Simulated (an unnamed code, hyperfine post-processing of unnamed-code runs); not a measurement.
# K2CuF4: isotropic lines and sites in a paramagnetic 19F spectrum

Calculated values: DFT, PBEsol+U, plane-wave PAW, default files (PAW set soft_2), collinear spin, scalar-relativistic (unnamed code), contact and point-dipole shifts scaled to 320 K with Θ = 0 K (a pure Curie law); spin-only moments, above the ordering temperature.

```
Cu K F
1.0
     6.36700   -2.95215    0.00000
     6.36700    2.95215    0.00000
     0.00000    0.00000    5.90430
Cu K F
2 4 8
Direct
  0.50000 0.50000 0.50000
  0.00000 0.00000 0.00000
  0.14067 0.14067 0.50000
  0.35933 0.35933 0.00000
  0.85933 0.85933 0.50000
  0.64067 0.64067 0.00000
  0.34720 0.34720 0.50000
  0.15280 0.15280 0.00000
  0.65280 0.65280 0.50000
  0.84720 0.84720 0.00000
  0.72889 0.27111 0.27111
  0.27111 0.72889 0.72889
  0.22889 0.77111 0.22889
  0.77111 0.22889 0.77111
```

19F MAS at 4.7 T (188.4 MHz), 40 kHz, 320 K; contact and dipolar shift alone, no orbital or quadrupolar part; lines under 1.5 % of the strongest are left out. NMR lines, with heights relative to the strongest:

```
position (ppm)  intensity
        3578.7        6.4
        3791.1         39
        4003.5         79
        4093.8        8.4
        4215.8         37
        4306.2         72
        4428.2         15
        4518.5        100
        4640.5         38
        4730.9         32
        4852.9         16
        4943.2         23
        5065.2        7.5
        5155.6        3.9
        5277.6        1.9
```

Q: Find the isotropic shifts among the lines and assign them to the F sites.

Sidebands are spaced by 212 ppm (the spinning rate over the resonance of 188.4 MHz). An isotropic line need not be the tallest: it is the area-weighted centre of its own family of sidebands, and the one that stays put when the rate is changed. Isotropic shifts: 4519 ppm for atom 7 and the 3 atoms equivalent to it (bonded to 1 Cu at 1.95 Å), reduced anisotropy 523 ppm; 4216 ppm for atom 11 and the 3 atoms equivalent to it (bonded to 2 Cu at 1.91 to 2.26 Å), reduced anisotropy 872 ppm. The families' total areas stand as 1:1; where areas are equal the match rests on the calculation.

Cost of the run (unnamed code, SCF and fields at the nuclei, PBEsol+U, spin-polarised, K2CuF4, 14 atoms, k-mesh 5×5×4, cutoff 420 eV): 29 s of wall time on 4 threads of Arm Neoverse V2, shared host.

[Logs are printed without paths, hosts, clocks, repeated set-up lines and the standing remarks that a program may print on its own settings, such as how far it seeks lower states.]

[Hosts, paths, dates, database ids (printed as entryN), source tags and the programs' standing remarks are cut or masked in the printed files.]
